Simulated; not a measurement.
# Si_Ca in CaO (Fm-3m), charge +2, part 2 of 2

Wanted: the geometry of Si_Ca at charge +2 in CaO (Fm-3m), and the states that it brings. We take a cell of 54 host atoms with 1 Ca taken out and 1 Si put in.

Plane-wave PAW DFT, r2SCAN; relaxation and single points of a defect supercell at fixed charge in a uniform background.

So far. Step 2 (Relaxation, r2SCAN): Among the atoms that came to bonding distance: O28–Si51 1.91 Å (from 2.40); O32–Si51 1.91 Å (from 2.40); O34–Si51 1.91 Å (from 2.40).

## 3. Single point

Level of this step: plane-wave PAW DFT, r2SCAN; single point of a charged defect supercell on the structure relaxed with r2SCAN; PAW set soft_1.

Defect states can disperse in a cell of this size, so the energy is taken again at a 2×2×2 shifted mesh, on the relaxed structure. This run also reports how far each state near the gap is spread.

The sampling is now a 2×2×2 shifted mesh.

Input file qp2.point/input.yaml:

```yaml
crystal:
  checkpoint: "../qp2.relax.run"
  host: checkpoint
total_charge: 2
basis:
  ecutwfc: 500
  xc_grid: 2
hamiltonian:
  xc: r2scan
  pseudopotentials: { kind: paw, paw: { folder: soft_1 } }
kpoints:
  mp_grid: { grid: [2, 2, 2], shift: [0.5, 0.5, 0.5] }
scf:
  occupations: { method: fermi_dirac, width: 0.01 }
  max_iter: 100
output:
  forces: true
  eigenvalues: true
  charged_corrections:
    epsilon: 3.85
    static_epsilon: 16.67
    defect_position: [0.666667, 0.666667, 0.333333]
  eigenstates: { localisation: true }
  populations: true
  band_densities: [{ bands: [v1, v1] }, { bands: [c1, c1] }]
  write_density: true
  write_potential: true
  volumetric_format: npy
checkpoint:
  read: "../qp2.relax.run"
  write: "../qp2.point.run"
  compress: false
  write_wavefunctions: false
  write_every: 100000
```

The run is started by

```bash
dft run input.yaml --threads 4 --pin off --max-ram 15073MiB --backend cpu --events-out ev --progress --plain --runs-dir out
```

Numbers of over 12 decimals in the logs are rounded to 6 here.

What it wrote:

```text
[...]
crystal.checkpoint: the structure is that of <dir>, a `relax` run, at its step 7: its result, under r2scan at a charge of 2 e; 54 atoms read, 0 with a starting moment; crystal.structure_sha256 for this input is
[...]
Crystal: 54 atoms, lattice volume = 744.345 Å³
Basis set: ecut = 500 eV, 18883 PW (Γ), exchange–correlation on 150×150×150 points (8 copies of the dense FFT grid, shifted against one another)
Bands: 266, of which v1, the nominal top of the filled ones, is band 212 counted from 1 (211 counted from 0)
Symmetry: 1 space group operations
[...]
k-points: 4 of 8 (time reversal used)
[...]
Stability of the state it starts from, as read at its close in the unpolarized treatment: not read negative (Ritz values of 1 − χ₀K, real part plus size of imaginary part, from 1.0 to 1.5, by its mixing steps under no symmetry)
[...]
SCF iter   6: F=-63473.760811 eV  HF=-63473.760811 eV  |F-HF|=2.23e-9  |Δ(HF+E_count)|=   9.78e-8  Δρ=2.09e-6  dr2=2.58e-8  dr2_τ=2.71e-9  ethr=2.36e-11  ⟨swp⟩=20.2  Hψ=9362  notcnv=0
SCF 1 converged in 6 iterations: F = -63473.760811 eV  dr2 = 2.58e-8
[...]
SCF converged after 6 iterations
Free energy (F): -63473.760811 eV
[...]
Internal energy: -63473.760811 eV  (E = F + TS)
E sigma→0 (E₀):  -63473.760811 eV
Fermi energy:    9.536756 eV
[...]
--- Forces (eV/Å), atoms counted from 1 ---
  atom   1  Ca     0.00408357     0.00319079    -0.00179226
  atom   2  O      0.00353078     0.00384697    -0.00134368
  [... 25 atoms left out ...]
  atom  28  O     -0.02158213    -0.02014811    -0.01802448
  [... 3 atoms left out ...]
  atom  32  O     -0.00126354    -0.01903043    -0.01854087
  [... 1 atom left out ...]
  atom  34  O      0.01831204     0.00080938     0.02147870
  atom  35  Ca    -0.00495324     0.00366584     0.00550893
  [... 8 atoms left out ...]
  atom  44  O     -0.01859849    -0.00265715    -0.01955637
  [... 1 atom left out ...]
  atom  46  O      0.00174119     0.01717300     0.01956694
  atom  47  Ca     0.00473991    -0.00530981     0.00568823
  [... 2 atoms left out ...]
  atom  50  O      0.02025242     0.01825663     0.02010178
  atom  51  Si    -0.00051535     0.00117943     0.00111248
  [... 1 atom left out ...]
  atom  53  Ca    -0.00417252    -0.00417222    -0.01168376
  [... 1 atom left out ...]
  max |Σ_I F_I| component: 4.93e-2 eV/Å
--- Charged-cell corrections in eV (Makov–Payne, q = +2.000 e, ε = 3.850 of the electrons, 16.670 with the ions) ---
[...]
E_corr1          = +2.383980  (monopole, q²α_M/2εL)
  F Makov-Payne    = n/a  (the rows are of the electrons' constant alone; dft place-levels tells what screens the charge)
[...]
--- Band table (eV) ---
[...]
[... further k-points left out ...]
--- Löwdin populations: 54 sites ---
  site symbol       q [e]
     0     Ca      8.3258
     1      O      7.3555
  [... 25 atoms left out ...]
    27      O      7.1416
  [... 3 atoms left out ...]
    31      O      7.1419
  [... 1 atom left out ...]
    33      O      7.1418
    34     Ca      8.3308
  [... 8 atoms left out ...]
    43      O      7.1419
  [... 1 atom left out ...]
    45      O      7.1420
    46     Ca      8.3308
  [... 2 atoms left out ...]
    49      O      7.1417
    50     Si      2.5440
  [... 1 atom left out ...]
    52     Ca      8.3309
  [... 1 atom left out ...]
  spilling = 0.017668 (of n_electrons = 424.000000)
--- Band densities, each state counted as filled ---
  window                                       electrons  max residual (eV)  cut levels
  bands: [v1, v1]                               2.000000             1.4e-9           1
  bands: [c1, c1]                               2.000000             6.0e-5           0
```

Wall time 1.7 min (4 threads of Arm Neoverse V2, shared host); peak memory 4.6 GiB.

Reading the cycles: dr2 is the Hartree energy of the density residual (eV), the measure of convergence; HF is the Harris–Foulkes estimate of the energy, which meets the free energy F at convergence.

Under r2SCAN at a 2×2×2 shifted mesh the largest force component on this structure is 0.02 eV/Å.

From eigenstates.tsv, first k-point; energies on the run's zero. The participation number counts the atoms that a state is spread over, of 54; bands count from 0.

| spin | band | energy (eV) | occupation | participation | largest share on | share |
| --- | --- | --- | --- | --- | --- | --- |
| both | 206 | 7.112 | 2.00 | 17.8 | O32 | 0.10 |
| both | 207 | 7.113 | 2.00 | 17.8 | O50 | 0.11 |
| both | 208 | 7.149 | 2.00 | 24.9 | O26 | 0.06 |
| both | 209 | 7.153 | 2.00 | 19.5 | O50 | 0.08 |
| both | 210 | 7.300 | 2.00 | 25.7 | O30 | 0.06 |
| both | 211 | 7.301 | 2.00 | 25.8 | O40 | 0.06 |
| both | 212 | 11.870 | 0.00 | 35.7 | Si51 | 0.07 |
| both | 213 | 11.981 | 0.00 | 37.5 | Ca1 | 0.06 |
| both | 214 | 11.981 | 0.00 | 37.5 | Ca11 | 0.05 |
| both | 215 | 12.052 | 0.00 | 36.2 | Ca1 | 0.05 |
| both | 216 | 12.453 | 0.00 | 42.7 | Ca3 | 0.03 |

Under r2SCAN at the first k-point of a 2×2×2 shifted mesh, the highest filled state is spread over 26 of 54 atoms, and the lowest empty one, 4.57 eV above it, is spread over 36 of 54 atoms.

Löwdin populations of the atoms near the centre, and their excess over far atoms of the same element, which can also hold differences between inequivalent host sites (the log counts sites from 0):

| atom | distance from the centre (Å) | electrons | excess |
| --- | --- | --- | --- |
| Si51 | 0.01 | 2.544 | - |
| O28 | 1.91 | 7.142 | -0.213 |
| O46 | 1.91 | 7.142 | -0.213 |
| O34 | 1.91 | 7.142 | -0.213 |
| O44 | 1.92 | 7.142 | -0.213 |
| O32 | 1.92 | 7.142 | -0.213 |
| O50 | 1.92 | 7.142 | -0.213 |
| Ca47 | 3.35 | 8.331 | -0.001 |

Smooth density of the highest filled band in the ac plane at fractional y = 0.667, through the centre, with atoms of Ca and Si within 0.45 Å of it.

Ten steps, logarithmic in the rise over the least value, from '0' (0.03 × 1e-3 Å⁻³) to '9' (2.87 × 1e-3 Å⁻³), each cell a mean:
```
77644443468863333356764565546
66535666446653455423664567764
44313577534542456531332367775
45541356545665335531344236775
45665224445777522331355533555
34676523555677752442246653355
64456545775567764676334543577
76434445777645554577753233478
88645555567666665456775455446
67646776556546788754554567754
34324677645655799963331367775
34542467655787579973453136765
24564235555799856763465413454
33565423444799973441466642255
64344435765578875221256654367
75212213676434442100012332257
77633332367643444310024566545
56534554356643466641224799864
44422566424432256652464589985
56653355434665224553688658886
56776423434677531333699975676
45787633554677752332589986456
65567655875466654675457876556
76545445787644443677644555567
```
Columns run along a (10.2 Å), rows up along c (10.2 Å). Atoms in or near the plane, at fractional coordinates: Ca at (0.00, 0.00), Ca at (0.00, 0.33), Ca at (0.00, 0.67), Ca at (0.33, 0.00), Ca at (0.34, 0.33), Ca at (0.34, 0.66), Ca at (0.67, 0.00), Si at (0.67, 0.33), Ca at (0.67, 0.66).

Smooth density of the lowest empty band in the ac plane at fractional y = 0.667, through the centre, with atoms of Ca and Si within 0.45 Å of it.

Ten steps, logarithmic in the rise over the least value, from '_' (0.03 × 1e-2 Å⁻³) to '@' (1.18 × 1e-2 Å⁻³), each cell a mean:
```
@@@@%%**++++++**##%%%%%%##**++++++**%%@@@@%%##********%%%%
%%%%%%**++++++++**##%%%%##**++++++++##%%%%######******####
********++++++++++**********++++++++++********************
++++++++++++++++++++++******++++++++++++++++++++++********
++++++++++++++++++++++********++++++****++++++++++++******
****++++++++**####******************####**++++++++****####
%%##**++++++**%%@@%%%%##********##%%%%@@%%**++++++**##%%%%
%%%%##**++++++##%%@@@@%%##**++****%%@@@@%%##**++++**##%%%%
%%%%%%**********%%@@@@@@%%++======##@@@@@@%%##********##%%
######**********####%%@@%%**--::--==##@@@@%%####********##
**************************++--....::--++******************
++++++++++**********==----::..__..::::::------++**********
++++++++++++****##**++--::..__::++****++--..::--==**####**
**++++++++++++##%%##**==::....==##%%%%%%##==....--++**%%##
%%##**++++++**##%%@@%%##==::..++%%@@@@@@@@##++..::++##%%%%
@@@@%%**++++**%%@@@@@@@@##==::==##@@%%%%@@@@##==..==##@@@@
@@%%%%**++++++**%%%%@@@@%%++::::++%%@@@@%%@@%%**::::++%%@@
%%%%##**++++++++**##%%%%##++--..::**%%@@@@@@%%**::..--++##
**####**++++++++++++**####++==::..::==**####**++....::--==
++******++++++++++++****##**++==--::::::--==--::__..::--==
++********++++******************++====--::....__..--======
****************####**************##%%##++--::::::++##%%##
%%####********##%%%%%%##********##%%@@@@@@**==----++%%@@@@
@@%%##**++++**##%%%%%%%%##********%%%%@@@@%%**++++++##@@@@
```
Columns run along a (10.2 Å), rows up along c (10.2 Å). Atoms in or near the plane, at fractional coordinates: Ca at (0.00, 0.00), Ca at (0.00, 0.33), Ca at (0.00, 0.67), Ca at (0.33, 0.00), Ca at (0.34, 0.33), Ca at (0.34, 0.66), Ca at (0.67, 0.00), Si at (0.67, 0.33), Ca at (0.67, 0.66).

Electrostatic potential energy in the ac plane at fractional y = 0.667, through the centre, with atoms of Ca and Si within 0.45 Å of it. With pseudopotentials it is smooth inside the atoms' cores, unlike the true potential.

Ten even steps from '_' (-57 eV) to '@' (12 eV), each cell a mean:
```
__..++%%@@@@@@%%++..__..**%%@@@@@@##==..__--##@@@@@@%%**::
++==**%%@@@@@@@@%%**====**%%@@@@@@@@%%**==++##@@@@@@@@@@##
%%%%%%@@@@@@@@@@@@@@%%%%%%@@@@@@@@@@@@@@%%%%%%@@@@@@@@@@@@
@@@@@@@@@@@@@@@@@@@@@@@@@@@@@@@@@@@@@@@@@@@@@@@@@@@@@@@@@@
@@@@@@@@@@@@@@@@@@@@@@@@@@@@@@@@@@@@@@@@@@@@@@@@@@@@@@@@@@
%%@@@@@@@@@@@@%%####%%@@@@@@@@@@%%####%%@@@@@@@@@@@@%%####
--**%%@@@@@@%%**--::==##@@@@@@@@%%++::--**%%@@@@@@@@##--::
__::**@@@@@@@@**::____--##@@@@@@%%==____..++%%@@@@@@##--__
____==%%@@@@@@%%++..__..**%%@@@@@@##--____--##@@@@@@%%**::
++==**%%@@@@@@@@%%**====**%%@@@@@@@@##++--++##@@@@@@@@@@##
%%%%%%%%@@@@@@@@@@@@%%%%%%@@@@@@@@@@@@@@%%%%%%@@@@@@@@@@@@
@@@@@@@@@@@@@@@@@@@@@@@@@@@@@@@@@@@@@@@@@@@@@@@@@@@@@@@@@@
@@@@@@@@@@@@@@@@@@@@@@@@@@@@@@@@@@@@@@@@@@@@@@@@@@@@@@@@@@
%%@@@@@@@@@@%%##**##%%@@@@@@@@@@%%######@@@@@@@@@@@@%%####
--##%%@@@@@@%%**--::==##@@@@@@@@%%++====++%%@@@@@@%%**--::
__::##@@@@@@@@##::____--##@@@@@@%%++++%%++++%%@@@@@@##--__
__..++%%@@@@@@%%++..__..**%%@@@@@@##++++++==##@@@@@@%%**::
====**%%@@@@@@@@%%**====**%%@@@@@@@@%%**==++##@@@@@@@@%%##
%%%%%%@@@@@@@@@@@@@@%%%%%%@@@@@@@@@@@@@@%%%%@@@@@@@@@@@@@@
@@@@@@@@@@@@@@@@@@@@@@@@@@@@@@@@@@@@@@@@@@@@@@@@@@@@@@@@@@
@@@@@@@@@@@@@@@@@@@@@@@@@@@@@@@@@@@@@@@@@@@@@@@@@@@@@@@@@@
%%@@@@@@@@@@%%##**##%%@@@@@@@@@@%%##**##%%@@@@@@@@@@%%****
--**%%@@@@@@%%**::::==##@@@@@@@@%%==::::++%%@@@@@@%%**--..
__::**@@@@@@%%**..____--##@@@@@@%%++______++%%@@@@@@##--__
```
Columns run along a (10.2 Å; values clipped at the 3rd and 97th percentile), rows up along c (10.2 Å). Atoms in or near the plane, at fractional coordinates: Ca at (0.00, 0.00), Ca at (0.00, 0.33), Ca at (0.00, 0.67), Ca at (0.33, 0.00), Ca at (0.34, 0.33), Ca at (0.34, 0.66), Ca at (0.67, 0.00), Si at (0.67, 0.33), Ca at (0.67, 0.66).

From the caveats of place-levels on the r2SCAN run of this state at a 2×2×2 shifted mesh, each cut to its opening words:

- charge +2: it parts from the run at its places by a charge that spreads by about 3.4 Å along one vector (1.4 Å or more is wide), by its potential at epsilon 3.85, taken [...]
- charge +2: its alignment with the host at atomic sites is doubtful: the cell is too small to show whether the defect's potential has decayed: take a larger one

## 4. Outcome

```json
{
 "charge": "+2",
 "total moment": "none, the run has no spin polarisation",
 "energy gained in the first finished relaxation of this state as set up": "5.51 eV, from the randomly displaced start",
 "largest displacement from the ideal sites": "0.48 Å",
 "neighbours of Si51": "O 1.91, O 1.91, O 1.91, O 1.91, O 1.91, O 1.91 Å",
 "move of Si51 off its site": "0.00 Å",
 "highest filled state at the first k-point": "spread over 26 of 54 atoms",
 "lowest empty state at the first k-point": "4.57 eV above it, spread over 36 of 54 atoms"
}
```

At charge +2 the cell relaxes by 5.51 eV from its start (a figure that depends in part on that start) in its first finished relaxation; after the last one (r2SCAN) atoms stand up to 0.48 Å from the ideal sites; at the first k-point the highest filled state is spread over 26 of 54 atoms and the lowest empty one lies 4.57 eV above it. place-levels (r2SCAN) holds charge +2 at 0 μB, and puts (+2/+1) at 2.51 eV above the valence top, with a gap of 4.20 eV. The energy fell by 5.511 eV from the randomly displaced start; against the sites as typed, O50 ends farthest off, by 0.48 Å, once the mean shift is taken out. Against a neutral run at the same places, place-levels reads the difference in charge as wide (3.38 Å where it is widest against the cell, wide from 1.44 Å); the carrier so read can be that of either run. Keep in mind: r2SCAN makes the gap too small and tends to spread out bound carriers.

[Logs are printed without paths, hosts, clocks, repeated set-up lines and the standing remarks that a program may print on its own settings, such as how far it seeks lower states.]

[Hosts, paths, dates, database ids (printed as entryN), source tags and the programs' standing remarks are cut or masked in the printed files.]

[A defect's name tells the site on which it was built; relaxed atoms can leave that site.]

[For some hosts the program warned that the k-mesh of the response run may be too coarse for force constants and the static dielectric constant; such warnings are not shown here.]
